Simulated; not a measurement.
**MoS2 (2H monolayer): the gap up the ladder of methods**

Aim: the gap of MoS2 (2H monolayer) at several levels of theory on one structure, with the time that each takes.

Program: an electronic-structure code. Level of theory: density functionals, hybrids and G0W0, plane waves, PAW. Results are calculated unless marked as measured.

**Experimental background.**

- Gap 1.895 eV: optical gap, neutral A exciton PL peak; photoluminescence; 4 K; monolayer (pristine CVD-grown monolayer) (“Sulfur Vacancy Related Optical Transitions in Graded Alloys of MoxW1-xS2 Monolayers”, 2023, arxiv:2308.14990).

- Gap 2.18 ± 0.005 eV: quasiparticle gap at K, A series, from Rydberg series fit; photocurrent spectroscopy with Keldysh exciton fit; 5 K; monolayer (hBN-encapsulated monolayer phototransistor) (“Excitons, trions and Rydberg states in monolayer MoS2 revealed by low temperature photocurrent spectroscopy”, 2020, arxiv:2004.02526).

- Gap 2.5 eV: fundamental (single-particle) direct gap, lower bound from photocurrent onset; photocurrent spectroscopy; 77 K; monolayer (suspended monolayer device) (“Probing excitonic states in suspended two-dimensional semiconductors by photocurrent spectroscopy”, 2014, pmc:4198869).

- Gap 2.35 eV: quasiparticle gap from STS; scanning tunneling spectroscopy; monolayer (exfoliated monolayer on few-layer hBN, back gate 50 V) on hBN (“Impact of intrinsic and extrinsic imperfections on the electronic and optical properties of MoS2”, 2019, arxiv:1905.01242).

- Gap 1.832 eV: direct optical gap from PL peak (exciton emission); photoluminescence; monolayer (as-grown CVD monolayer on SiO2/Si) on SiO2/Si (“Spectral functions of CVD grown MoS2 monolayers after chemical transfer onto Au surface”, 2020, arxiv:2008.02548).

This is a selection; 32 further reports are not listed.

Most raw output is cut from this account.

**1. The starting structure**

The cell holds 3 atoms: 1 Mo and 2 S. Cell: a = 3.154 Å, b = 3.154 Å, c = 29.500 Å, α = 90.0°, β = 90.0°, γ = 120.0°. Vacuum lies along c.

The structure was relaxed with PBE-D3(BJ). The runs that relaxed it are not among those shown. The default PAW set here is soft_2. Its files were made with PBE. The Coulomb interaction is cut off across the vacuum.

**2. PBE on the 9×9×1 mesh**

Levels along a band path, at the cheap level, show where the edges lie and whether the meshes to come will hold them.

This step: DFT, PBE, plane waves, PAW.

The input, input.yaml:

```yaml
crystal:
  lattice:
    - [3.1539850766, 0.0, 0.0]
    - [-1.5769925383, 2.7314311995, 0.0]
    - [0.0, 0.0, 29.5]
  atoms:
    - { symbol: Mo, position: [0.3333333333, 0.6666666667, 0.5] }
    - { symbol: S, position: [0.6666666667, 0.3333333333, 0.553136382] }
    - { symbol: S, position: [0.6666666667, 0.3333333333, 0.446863618] }
  periodic: [true, true, false]
kpoints:
  mp_grid: { grid: [9, 9, 1] }
  band_path:
    path:
      - [0, 0, 0]
      - [0.5, 0, 0]
      - [0.3333333333333, 0.3333333333333, 0]
      - [0, 0, 0]
    npoints: 10
hamiltonian:
  xc: pbe
scf:
  occupations: { method: fermi_dirac, width: 0.02 }
  n_extra_bands: 5
output:
  eigenvalues: true
  write_density: true
  write_potential: true
  elf: true
  volumetric_format: npy
```

Launch:

```console
$ dft run input.yaml --threads 3 --pin off --max-ram 92160MiB --backend cuda --events-out ev --progress --plain --runs-dir out --devices 1 --max-vram 13GiB  # rebuilt from the run's record
```

Wall time 6.6 s (1 × NVIDIA H100 80GB HBM3 (shared by 6 runs) with 3 threads of AMD EPYC 7R13 (Zen 3), shared host); peak memory 0.96 GiB.

This step gave:

* filled bands: 13
* gap: 1.777 eV
* valence top at: K
* conduction bottom at: K
* least direct gap: 1.777 eV
* cell height: 29.5 Å
* thickness between outer atoms: 3.135 Å
* ionisation potential (top face): 5.920 eV
* electron affinity (top face): 4.143 eV

The gap is direct, at (0.333, 0.333, 0.000).

**3. PBE+SOC on the 9×9×1 mesh**

The many-body steps leave out spin-orbit coupling, so its effect is taken from a two-component run, with twice the bands.

This step: DFT, PBE with spin-orbit coupling, plane waves, PAW.

input.yaml, the sections that differ from step 2:

```yaml
kpoints:
  mp_grid: { grid: [9, 9, 1] }
  band_path:
    path: [[0.0, 0.0, 0.0], [0.5, 0.0, 0.0], [0.3333333333, 0.3333333333, 0.0]]
    npoints: 1
scf:
  occupations: { method: fixed }
  n_extra_bands: 10
magnetization:
  noncollinear: true
  spin_orbit: true
output:
  eigenvalues: true
# crystal, hamiltonian: as in step 2
```

Elapsed: 7.1 s, on 1 × NVIDIA H100 80GB HBM3 (shared by 6 runs) with 3 threads; peak memory 0.99 GiB.

Numbers from this step:

* gap: 1.699 eV
* valence top at: K
* conduction bottom at: K
* least direct gap: 1.699 eV
* cell height: 29.5 Å
* thickness between outer atoms: 3.135 Å
* ionisation potential (top face): 5.845 eV
* electron affinity (top face): 4.146 eV

The gap stands −0.08 eV against PBE.

**4. HSE06 on the 9×9×1 mesh**

The screened hybrid is the usual rung above semilocal functionals: a quarter of exact exchange, cut off beyond a few ångström.

This step: DFT, HSE06, plane waves, PAW.

Changes to input.yaml since step 3:

```diff
@@ -16,9 +16,6 @@
 hamiltonian:
-  xc: pbe
+  xc: hse06
 scf:
   occupations: { method: fixed }
-  n_extra_bands: 10
-magnetization:
-  noncollinear: true
-  spin_orbit: true
+  n_extra_bands: 5
 output:
```

It took 21 s on 1 × NVIDIA H100 80GB HBM3 (shared by 6 runs) with 3 threads; peak memory 1.5 GiB; 28 s of CPU time.

Numbers from this step:

| Quantity | Value |
| --- | --- |
| gap | 2.252 eV |
| valence top at | K |
| conduction bottom at | K |
| least direct gap | 2.252 eV |
| ionisation potential (top face) | 6.346 eV |
| electron affinity (top face) | 4.094 eV |

The gap stands +0.48 eV against PBE.

**5. G0W0@PBE, 9×9×1 mesh, 337 empty bands, screening to 70 eV**

Now the one-shot GW correction: screening in the RPA, then the self-energy of the levels asked for.

This step: G0W0 on PBE, plane waves, PAW.

Changes to input.yaml since step 4:

```diff
@@ -12,11 +12,12 @@
   mp_grid: { grid: [9, 9, 1] }
-  band_path:
-    path: [[0.0, 0.0, 0.0], [0.5, 0.0, 0.0], [0.3333333333, 0.3333333333, 0.0]]
-    npoints: 1
 hamiltonian:
-  xc: hse06
+  xc: pbe
 scf:
   occupations: { method: fixed }
-  n_extra_bands: 5
-output:
-  eigenvalues: true
+  convergence: { dr2_threshold: 1.0e-10 }
+gw:
+  n_empty_bands: 337
+  ecut_chi: 70.0
+  qp_bands: [v2, c2]
+  qp_kpoints: band_edges
+  screening: { model: contour_deformation }
```

Elapsed: 97 s, on 1 × NVIDIA H100 80GB HBM3 (shared by 6 runs) with 3 threads; peak memory 1.7 GiB; 3 min of CPU time.

Numbers from this step:

| Item | Value |
| --- | --- |
| bands summed | 350 |
| plane waves in the screening matrix | 329 |
| G0W0 gap on the mesh | 2.534 eV |
| k of the valence top | 0.3333, 0.3333, 0 |
| k of the conduction bottom | 0.3333, 0.3333, 0 |
| starting gap on the mesh | 1.777 eV |
| least direct G0W0 gap on the computed points | 2.534 eV |

The gap on the mesh goes from 1.78 eV to 2.53 eV, a correction of +0.76 eV. Between the two edge states, bare exchange in place of the xc potential would open the gap by 4.77 eV, and correlation takes back 4.01 eV.

**6. Gap and cost by level**

Times are wall times on 1 × NVIDIA H100 80GB HBM3 (shared by 6 runs) with 3 threads of AMD EPYC 7R13 (Zen 3), shared host, good to a factor of about two. G0W0 rows are gaps on the mesh, lowered by the amount that the mesh misses the start's edges, a rough step that assumes the same correction there, and left as they are where G0W0 moved an edge. Each GW time includes its own self-consistent start, and the row with a band path holds that path's cost.

```
   level   mesh  empty bands, cutoff  gap (eV)  least direct gap (eV)   time
     PBE  9×9×1                    -      1.78                   1.78  6.6 s
 PBE+SOC  9×9×1                    -      1.70                   1.70  7.1 s
   HSE06  9×9×1                    -      2.25                   2.25   21 s
G0W0@PBE  9×9×1           337, 70 eV      2.53                      -   97 s
```

**7. What came out**

```yaml
pbe: 1.78 eV
pbe_soc: 1.70 eV
hse06: 2.25 eV
g0w0_pbe: 2.53 eV (350 bands)
how_g0w0_is_read: gap on the mesh, lowered by the amount that the mesh misses the start's edges, a rough step that assumes the same correction there
known_limits: not at the basis limit; coarse mesh for a sheet; no spin-orbit coupling
```

**Reading.** No functional comes within 0.25 eV of G0W0@PBE. Of the functionals, HSE06 lies nearest G0W0@PBE (−0.28 eV), at 0.22 times its time. Spin-orbit coupling changes the PBE gap by −0.08 eV; only rows marked SOC hold it. Against experiment, by G0W0@PBE: the direct gap of 2.53 eV lies +0.64 eV from the measured 1.895 eV (exciton, 4 K, 2023); the gap of 2.53 eV lies +0.35 eV from the measured 2.18 ± 0.005 eV (electronic, 5 K, hBN-encapsulated, 2020); the direct gap of 2.53 eV lies +0.03 eV from the measured 2.5 eV (electronic, 77 K, lower bound, suspended, 2014); the gap of 2.53 eV lies +0.18 eV from the measured 2.35 eV (electronic, on hBN, 2019); the direct gap of 2.53 eV lies +0.70 eV from the measured 1.832 eV (exciton, on SiO2/Si, 2020). An exciton line or allowed optical edge lies below the quasiparticle gap by the binding energy; a forbidden edge can push the onset above it. The computed sheet is free-standing; a substrate or cover screens it further and lowers both gap and binding, while the exciton line moves little. The calculation has static nuclei and no excitons; a measured gap holds zero-point and thermal motion, which mostly lowers it. Bands and cutoff are finite, so the gap is not at the basis limit. The miss can reach some tenths of an eV and take either sign; the mesh is an error of its own. The mesh in the plane is coarse for a sheet; gap and any exciton binding can still move on denser ones.

[Paths, hosts, dates, memory and timing lines, banners, echoed tables and standing remarks are left out of the program output.]

[Logs are printed without paths, hosts, clocks, repeated set-up lines and the standing remarks that a program may print on its own settings, such as how far it seeks lower states.]

[Runs of the session that timed out or met a known fault of the program may be left out.]

[Cells called generated may have been cut or substituted from an entry of the Crystallography Open Database or the Materials Project.]

[Hosts, paths, dates, database ids (printed as entryN), source tags and the programs' standing remarks are cut or masked in the printed files.]
